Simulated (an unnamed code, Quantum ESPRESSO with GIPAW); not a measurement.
# Si4B2Ca5O16: from melt to NMR spectrum, part 2 of 2

LAMMPS, the unnamed code and Quantum ESPRESSO with GIPAW; PBE.

So far. Step 1 (Electric field gradients): The largest coupling is 6.6 MHz, on Ca10 (Ca[6]).

### 3. GIPAW: job nmr

Level of this step: DFT, PBE, plane-wave PAW (pslibrary 1.0.0 recipes), scalar-relativistic, GIPAW shieldings (Quantum ESPRESSO with GIPAW).

Linear response to a magnetic field of long wavelength gives the induced current, and from it the shielding tensor of every atom at once.

File nmr.in:

```
&inputgipaw
  job = 'nmr'
  prefix = 'x'
  tmp_dir = './tmp/'
  restart_mode = 'from_scratch'
  verbosity = 'low'
  q_gipaw = 0.01
  spline_ps = .true.
  conv_threshold = 1.0d-12
  use_nmr_macroscopic_shape = .false.
  pawproj(1) = .true.
  pawproj(2) = .true.
  pawproj(3) = .true.
  pawproj(4) = .true.
/
```

On the command line:

```
$ mpirun -np 4 gipaw.x -in nmr.in > nmr.out
```

What it wrote:

```text
[banner, memory and clock lines left out]
[a note of our patched build left out]

     Parallelizing q-star over 1 images

     IMPORTANT: XC functional enforced from input :
     Exchange-correlation= PBE
                           (   1   4   3   4   0   0   0)
     Any further DFT definition will be discarded
     Please, verify this is what you really want

     Check: negative core charge=   -0.000004

     negative rho (up, down):  3.758E-05 0.000E+00
[...]
projs nearly linearly dependent: l=0  n1,n2= 1, 2  s=  0.99170024
[...]
alpha_pv=     77.3993 eV

     spline_ps is .false., expect some extrapolation errors

     q-space interpolation up to    60.00 Rydberg

     GIPAW job: nmr
     NMR macroscopic correction: no
[...]
Computing the magnetic susceptibility     isolve=0    ethr=  0.1000E-11
     Starting from scratch
     k-point #    1 of     4      pool #  1
[...]
End of magnetic susceptibility calculation

     f-sum rule (1st term):
          -162.8036         -0.0109         -0.0087
            -0.0101       -162.8526          0.0105
            -0.0098          0.0104       -162.8554

     f-sum rule (2nd term):
            -4.1062          0.0049          0.0059
             0.0047         -4.0859         -0.0076
             0.0061         -0.0077         -4.0754

     f-sum rule (should be  -166.9717):
          -166.9098         -0.0059         -0.0029
            -0.0054       -166.9386          0.0029
            -0.0038          0.0027       -166.9308

[... susceptibilities left out ...]
     Contributions to the NMR chemical shifts: -------------------------------

     Macroscopic shape contribution in ppm:                    0.00
             0.0000          0.0000          0.0000
             0.0000          0.0000          0.0000
             0.0000          0.0000          0.0000

     Core contribution in ppm:

     Atom  1  Si  pos: ( -0.031827  1.095595  0.967267)  core sigma:         837.79
     Atom  2  Si  pos: (  0.145865  0.713518  0.189862)  core sigma:         837.79
     Atom  3  Si  pos: (  0.909853  0.273065  0.178204)  core sigma:         837.79
     Atom  4  Si  pos: (  0.292077  0.229974  0.690157)  core sigma:         837.79
     Atom  5  B   pos: (  0.689409  0.739481  0.565231)  core sigma:         165.26
     Atom  6  B   pos: (  0.589884  0.222402  0.942908)  core sigma:         165.26
     Atom  7  Ca  pos: ( -0.037204  1.028738  0.471195)  core sigma:        1265.05
     Atom  8  Ca  pos: (  0.831305  0.347676  0.653491)  core sigma:        1265.05
     Atom  9  Ca  pos: (  0.213899  0.706863  0.710026)  core sigma:        1265.05
     Atom 10  Ca  pos: (  0.466482  1.027206  0.399644)  core sigma:        1265.05
     Atom 11  Ca  pos: (  0.620139  0.782608  0.004226)  core sigma:        1265.05
     Atom 12  O   pos: (  0.031944  0.516978  0.232852)  core sigma:         271.07
     Atom 13  O   pos: (  0.753136  0.318417  0.010087)  core sigma:         271.07
     Atom 14  O   pos: (  0.198906  0.817465  0.386120)  core sigma:         271.07
     Atom 15  O   pos: (  0.298157  0.157784  0.478427)  core sigma:         271.07
     Atom 16  O   pos: (  0.817131  0.196846  0.370096)  core sigma:         271.07
[...]
Atom 27  O   pos: (  0.221393  0.040856  0.812585)  core sigma:         271.07

     Bare contribution in ppm:

     Atom  1  Si  pos: ( -0.031827  1.095595  0.967267)  bare sigma:         -27.44
[...]
Atom  2  Si  pos: (  0.145865  0.713518  0.189862)  bare sigma:         -26.66
[...]
Atom  3  Si  pos: (  0.909853  0.273065  0.178204)  bare sigma:         -27.20
[...]
Atom  4  Si  pos: (  0.292077  0.229974  0.690157)  bare sigma:         -27.60
[...]
Atom  5  B   pos: (  0.689409  0.739481  0.565231)  bare sigma:         -58.80
[...]
Atom  3  Si  pos: (  0.909853  0.273065  0.178204)  Total sigma:         415.84
[...]
Si      3    anisotropy:     70.36    eta:    0.5922
[...]
Atom  4  Si  pos: (  0.292077  0.229974  0.690157)  Total sigma:         403.12
[...]
Si      4    anisotropy:     93.06    eta:    0.7056
[...]
Atom  5  B   pos: (  0.689409  0.739481  0.565231)  Total sigma:          65.17
[...]
B       5    anisotropy:      7.03    eta:    0.1688
[...]
Atom  6  B   pos: (  0.589884  0.222402  0.942908)  Total sigma:          71.03
[...]
B       6    anisotropy:     40.71    eta:    0.8814
[...]
Atom  7  Ca  pos: ( -0.037204  1.028738  0.471195)  Total sigma:        1068.04
[...]
Ca      7    anisotropy:    -99.10    eta:    0.6068
[...]
Atom  8  Ca  pos: (  0.831305  0.347676  0.653491)  Total sigma:        1064.37
[...]
Ca      8    anisotropy:     73.49    eta:    0.2968
[...]
Atom  9  Ca  pos: (  0.213899  0.706863  0.710026)  Total sigma:        1070.24
[...]
Ca      9    anisotropy:    -55.96    eta:    0.5178
[...]
Atom 10  Ca  pos: (  0.466482  1.027206  0.399644)  Total sigma:        1045.42
[...]
Ca     10    anisotropy:    137.66    eta:    0.4685
[...]
Atom 11  Ca  pos: (  0.620139  0.782608  0.004226)  Total sigma:        1111.62
[...]
Ca     11    anisotropy:    -54.84    eta:    0.9788
[...]
Atom 12  O   pos: (  0.031944  0.516978  0.232852)  Total sigma:         207.89
[...]
O      12    anisotropy:     95.73    eta:    0.0822
[...]
Atom 13  O   pos: (  0.753136  0.318417  0.010087)  Total sigma:         158.66
[...]
O      13    anisotropy:    -69.04    eta:    0.1665
[...]
Atom 14  O   pos: (  0.198906  0.817465  0.386120)  Total sigma:         114.86
[...]
O      14    anisotropy:     31.09    eta:    0.8041
[...]
Atom 15  O   pos: (  0.298157  0.157784  0.478427)  Total sigma:         104.19
[...]
O      15    anisotropy:     88.96    eta:    0.4570
[...]
Atom 16  O   pos: (  0.817131  0.196846  0.370096)  Total sigma:         127.61
[...]
O      16    anisotropy:     66.05    eta:    0.4920
[...]
Atom 17  O   pos: (  0.047829  0.154498  0.124239)  Total sigma:         179.96
[...]
O      17    anisotropy:     44.33    eta:    0.3711
[...]
Atom 18  O   pos: (  0.315405  0.686109  0.044232)  Total sigma:         116.34
[...]
O      18    anisotropy:    -85.08    eta:    0.6851
[...]
Atom 19  O   pos: (  0.150385  0.402152  0.725942)  Total sigma:          93.78
[...]
O      19    anisotropy:    -85.67    eta:    0.5835
[...]
Atom 20  O   pos: ( -0.023837  0.848780  0.086779)  Total sigma:         169.13
[...]
O      20    anisotropy:     42.53    eta:    0.2045
[...]
Atom 21  O   pos: (  0.857086  0.669992  0.638854)  Total sigma:          63.19
[...]
O      21    anisotropy:    177.79    eta:    0.4632
[...]
Atom 22  O   pos: (  0.691067  0.806630  0.381441)  Total sigma:          37.73
[...]
O      22    anisotropy:    176.32    eta:    0.6267
[...]
Atom 23  O   pos: (  0.507514  0.276738  0.771439)  Total sigma:         164.17
[...]
O      23    anisotropy:    -80.69    eta:    0.7242
[...]
Atom 24  O   pos: (  0.576763  0.030725  0.057216)  Total sigma:          70.89
[...]
O      24    anisotropy:    162.13    eta:    0.7499
[...]
Atom 25  O   pos: (  0.851263  0.024535  0.762753)  Total sigma:         132.24
[...]
O      25    anisotropy:     24.08    eta:    0.9844
[...]
Atom 26  O   pos: (  0.528667  0.760480  0.673992)  Total sigma:          62.25
[...]
O      26    anisotropy:    123.70    eta:    0.6097
[...]
Atom 27  O   pos: (  0.221393  0.040856  0.812585)  Total sigma:         168.11
[...]
O      27    anisotropy:     46.64    eta:    0.5529
[...]
```

This build of gipaw.x prints that it isn't audited and that its numbers are no references by themselves.

The f-sum rule, a check on cutoff and mesh, is missed by at most 0.062 electrons on its diagonal, or 0.002 an atom.

### 4. NMR parameters atom by atom

A spectrum shows classes of sites and no single atoms, so each atom is labelled by its neighbours.

Shifts follow from reference lines fitted to measured solids with this functional and these files. 29Si: δ = (307.6 − σ) / 1.246, zero at TMS, fitted to 11 measured sites in Al2Si2O5(OH)4, Al2SiO5, BaSiO3, Li2Si2O5, LiAlSi2O6, Mg3Si4O10(OH)2, Na2Si2O5, SiO2 and SrLi2SiO4 and others, with a scatter of 1.4 ppm (standard error over the points kept); 11B: δ = (94.1 − σ) / 0.982, zero at BF3·OEt2, fitted to 4 measured sites in BN, Ca(BH4)2, CaB2Si2O8 and Na2Al2B2O7, with a scatter of 0.19 ppm (standard error over the points kept). Those crystals were relaxed in atoms and cell by the unnamed code on the PAW set used for this model (soft_1). The σ that goes into the lines is σ_iso plus the shape term of a spherical sample, 7.4 ppm here. No line is used for 43Ca: fewer than four measured compounds were at hand. The silicon line rests on four-coordinate oxides alone. NaBH4 (an ordered model of a disordered phase, 8 ppm off the line) was left out of the boron fit.

The shieldings hold no macroscopic shape term. Neighbours count within bond cut-offs, each next neighbour once, also across a shared edge; Qn counts bridges to any network cation, and angles are those at anions between two network cations; modifiers count anions within a fixed reach (Li 2.6, Na and Ca 3.0, Sr 3.2, Ba 3.4, K 3.45 Å to O), and bonds to H stay out of an anion's mean; (×n) marks like atoms. Qn is a tetrahedron with n bridging anions; a number in brackets is a coordination number. C_Q is for 11B, 17O and 43Ca.

```csv
atom,surroundings,further,mean bond (Å),bridge angle (°),σ_iso (ppm),span (ppm),δ_iso (ppm),C_Q (MHz),η_Q
Si1,Q3,next 3 Si,1.643,129,404.1,88.3,-83.4,-,-
Si2,Q2,next 2 Si,1.651,146,416.0,120.9,-93.0,-,-
Si3,Q3,"next 1 B, 2 Si",1.643,140,415.8,84.3,-92.8,-,-
Si4,Q2,"next 1 B, 1 Si",1.643,125,403.1,114.9,-82.6,-,-
B5,B[3],-,1.396,-,65.2,7.4,21.9,2.50,0.03
B6,B[3],next 2 Si,1.389,125,71.0,52.7,15.9,2.42,0.52
Ca7,Ca[7],-,2.514,-,1068,119,-,-5.22,0.53
Ca8,Ca[6],-,2.398,-,1064,81,-,2.74,0.38
Ca9,Ca[6],-,2.469,-,1070,66,-,-3.54,0.08
Ca10,Ca[6],-,2.424,-,1045,159,-,6.63,0.57
Ca11,Ca[6],-,2.493,-,1112,73,-,-3.17,0.30
O12,bridging Si-O-Si,-,1.633,161,207.9,98.4,-,-6.51,0.07
O13,bridging B-O-Si,near 1 Ca,1.552,121,158.7,72.9,-,-4.79,0.05
O14,non-bridging Si-O,near 3 Ca,1.630,-,114.9,39.4,-,-3.47,0.13
O15,non-bridging Si-O,near 2 Ca,1.598,-,104.2,102.5,-,-2.56,0.47
O16,non-bridging Si-O,near 3 Ca,1.616,-,127.6,76.9,-,-3.10,0.18
O17,bridging Si-O-Si,near 1 Ca,1.668,137,180.0,49.8,-,-5.51,0.27
O18,non-bridging Si-O,near 2 Ca,1.608,-,116.3,104.5,-,-3.44,0.39
O19,non-bridging Si-O,near 2 Ca,1.612,-,93.8,102.3,-,-3.18,0.45
O20,bridging Si-O-Si,near 1 Ca,1.689,130,169.1,45.4,-,-5.10,0.54
O21,non-bridging B-O,near 3 Ca,1.398,-,63.2,205.2,-,4.41,0.65
O22,non-bridging B-O,near 3 Ca,1.397,-,37.7,213.2,-,4.46,0.63
O23,bridging B-O-Si,near 1 Ca,1.545,129,164.2,100.2,-,-5.41,0.65
O24,non-bridging B-O,near 2 Ca,1.325,-,70.9,202.7,-,4.34,0.59
O25,non-bridging Si-O,near 3 Ca,1.601,-,132.2,32.0,-,-2.62,0.35
O26,non-bridging B-O,near 3 Ca,1.394,-,62.3,148.8,-,-3.40,0.97
O27,bridging Si-O-Si,near 1 Ca,1.663,121,168.1,55.2,-,-4.10,0.84
```

Gathered by surroundings (P_Q = |C_Q| (1 + η²/3)^½):

```csv
nucleus,surroundings,atoms,scale,mean (ppm),range (ppm),mean P_Q (MHz)
29Si,Q2,2,δ_iso,-87.8,-93.0 to -82.6,-
29Si,Q3,2,δ_iso,-88.1,-92.8 to -83.4,-
11B,B[3],2,δ_iso,18.9,15.9 to 21.9,2.52
17O,non-bridging B-O,4,σ_iso,58.5,37.7 to 70.9,4.48
17O,non-bridging Si-O,6,σ_iso,114.8,93.8 to 132.2,3.12
17O,bridging B-O-Si,2,σ_iso,161.4,158.7 to 164.2,5.29
17O,bridging Si-O-Si,4,σ_iso,181.3,168.1 to 207.9,5.50
43Ca,Ca[7],1,σ_iso,1068,-,5.46
43Ca,Ca[6],4,σ_iso,1073,1045 to 1112,4.14
```

Simulated spectrum: 29Si MAS at 20 kHz, 9.4 T (79.6 MHz), lines broadened by 2 ppm; rigid lattice, with dipolar and J couplings left out.

δ (ppm), intensity and a bar:
```
    -74.2       0.00 
    -75.0       0.00 
    -75.8       0.00 
    -76.6       0.01 
    -77.3       0.01 
    -78.1       0.01 
    -78.9       0.01 
    -79.7       0.02 #
    -80.5       0.05 #
    -81.2       0.17 #####
    -82.0       0.51 ###############
    -82.8       0.87 ##########################
    -83.0       0.90 ###########################
    -83.6       0.77 #######################
    -84.3       0.36 ###########
    -85.1       0.10 ###
    -85.9       0.04 #
    -86.7       0.02 #
    -87.5       0.02 
    -88.2       0.02 
    -89.0       0.02 #
    -89.8       0.03 #
    -90.6       0.06 ##
    -91.3       0.21 ######
    -92.1       0.65 ###################
    -92.9       1.00 ##############################
    -93.7       0.66 ####################
    -94.5       0.22 ######
    -95.2       0.05 ##
    -96.0       0.02 #
    -96.8       0.01 
    -97.6       0.01 
    -98.4       0.01 
    -99.1       0.01 
    -99.9       0.00 
   -100.7       0.00 
   -101.4       0.00
```

Well-separated maxima, weaker and overlapping ones left out (ppm: height): -83.0: 0.90, -92.9: 1.00.

Simulated spectrum: 11B fast MAS, 18.8 T (256.9 MHz), central transition to second order, lines broadened by 1.2 ppm; rigid lattice, with dipolar and J couplings and satellite transitions left out.

δ (ppm), intensity and a bar:
```
     26.3       0.00 
     25.7       0.00 
     25.1       0.01 
     24.5       0.01 
     23.9       0.01 
     23.3       0.02 #
     22.6       0.03 #
     22.0       0.11 ###
     21.4       0.49 ###############
     20.8       0.97 #############################
     20.6       1.00 ##############################
     20.2       0.92 ############################
     19.6       0.81 ########################
     19.0       0.86 ##########################
     18.7       0.88 ##########################
     18.3       0.82 #########################
     17.7       0.43 #############
     17.1       0.20 ######
     16.5       0.18 #####
     15.9       0.30 #########
     15.3       0.55 #################
     14.6       0.79 ########################
     14.0       0.96 #############################
     13.7       0.97 #############################
     13.4       0.97 #############################
     12.8       0.88 ##########################
     12.2       0.61 ##################
     11.6       0.37 ###########
     11.0       0.21 ######
     10.3       0.11 ###
      9.7       0.04 #
      9.1       0.02 #
      8.5       0.01 
      7.9       0.01 
      7.3       0.00 
      6.7       0.00 
      6.0       0.00 
      5.4       0.00 
      4.9       0.00
```

Well-separated maxima, weaker and overlapping ones left out (ppm: height): 20.6: 1.00, 18.7: 0.88, 13.7: 0.97.

### 5. Beside measured glasses

The compositions differ from the model's, so these are comparisons of like units and no test of the model as a whole.

```csv
nucleus,unit,quantity,"model, mean",atoms,measured,in,source
11B,B[3],δ_iso,18.9 ppm,2,17.4 ppm,0.124Na2O–0.124CaO–0.501B2O3–0.251SiO2,“Improved Magnetization Transfers among Quadrupolar Nuclei in Two-Dimensional Homonuclear Correlation NMR Experiments Applied to Inorganic Network Structures” (2020; pmc:7024165)
11B,B[3],P_Q,2.52 MHz,2,2.66 MHz,0.124Na2O–0.124CaO–0.501B2O3–0.251SiO2,“Improved Magnetization Transfers among Quadrupolar Nuclei in Two-Dimensional Homonuclear Correlation NMR Experiments Applied to Inorganic Network Structures” (2020; pmc:7024165)
```

### 6. Summary of results

```json
{"non-bridging anions per network cation": "1.67", "share of four-coordinate boron": "0 of 2", "29Si in Q2": "2 atoms, mean δ_iso -87.8 ppm", "29Si in Q3": "2 atoms, mean δ_iso -88.1 ppm", "11B, B with 3 neighbours": "2 atoms, mean δ_iso 18.9 ppm, mean P_Q 2.52 MHz", "17O, non-bridging B-O": "4 atoms, mean σ_iso 58.5 ppm, mean P_Q 4.48 MHz", "17O, non-bridging Si-O": "6 atoms, mean σ_iso 114.8 ppm, mean P_Q 3.12 MHz", "17O, bridging B-O-Si": "2 atoms, mean σ_iso 161.4 ppm, mean P_Q 5.29 MHz", "17O, bridging Si-O-Si": "4 atoms, mean σ_iso 181.3 ppm, mean P_Q 5.50 MHz", "43Ca, Ca with 7 neighbours": "1 atom, mean σ_iso 1068 ppm, mean P_Q 5.46 MHz", "43Ca, Ca with 6 neighbours": "4 atoms, mean σ_iso 1073 ppm, mean P_Q 4.14 MHz"}
```

**Reading.** The 27 atoms fall into 9 classes of surroundings; 29Si covers δ_iso -93.0 to -82.6 ppm over Q2 and Q3. The mean 29Si shift doesn't fall clearly at every step from Q2 to Q3 here (-0.3 ppm per bridge), as the usual order would have it; the next neighbours differ from site to site, which moves the shift too. Non-bridging oxygens have smaller couplings than bridging ones (mean P_Q 3.7 against 5.4 MHz), as their bonds to the modifiers are more ionic. The 43Ca classes overlap, and bond length explains only part of their spread (correlation with the shift (read from the shieldings) -0.54 over 5 atoms). The model's mean 11B shift in B[3] lies 1.5 ppm from the measured value. The shares of structural units belong to this one small cell, cooled at 20 K/ps, and are not those of a real glass; strain and the lack of motion tend to raise C_Q of tetrahedral and modifier sites. In tests on four oxide crystals this set-up gave field gradients 4 to 9 % above those of a second PAW code at oxygen, and 6 % below at Al in corundum. Semilocal functionals place the empty d states of Ca too low, which deshields neighbouring O and F too much. The k mesh (2×2×2, shifted) is coarse and was not converged for this cell.

[Banner, clock, file and message-heading lines were taken out of the pw.x and gipaw.x logs.]

[Logs are printed without paths, hosts, clocks, repeated set-up lines and the standing remarks that a program may print on its own settings, such as how far it seeks lower states.]

[Hosts, paths, dates, database ids (printed as entryN), source tags and the programs' standing remarks are cut or masked in the printed files.]

[Where a shifted k mesh is named, it is that of the shielding runs; field gradients and relaxations by the unnamed code can have run on the unshifted mesh.]

[This study's Quantum ESPRESSO runs used a patched development version (8.0dev).]
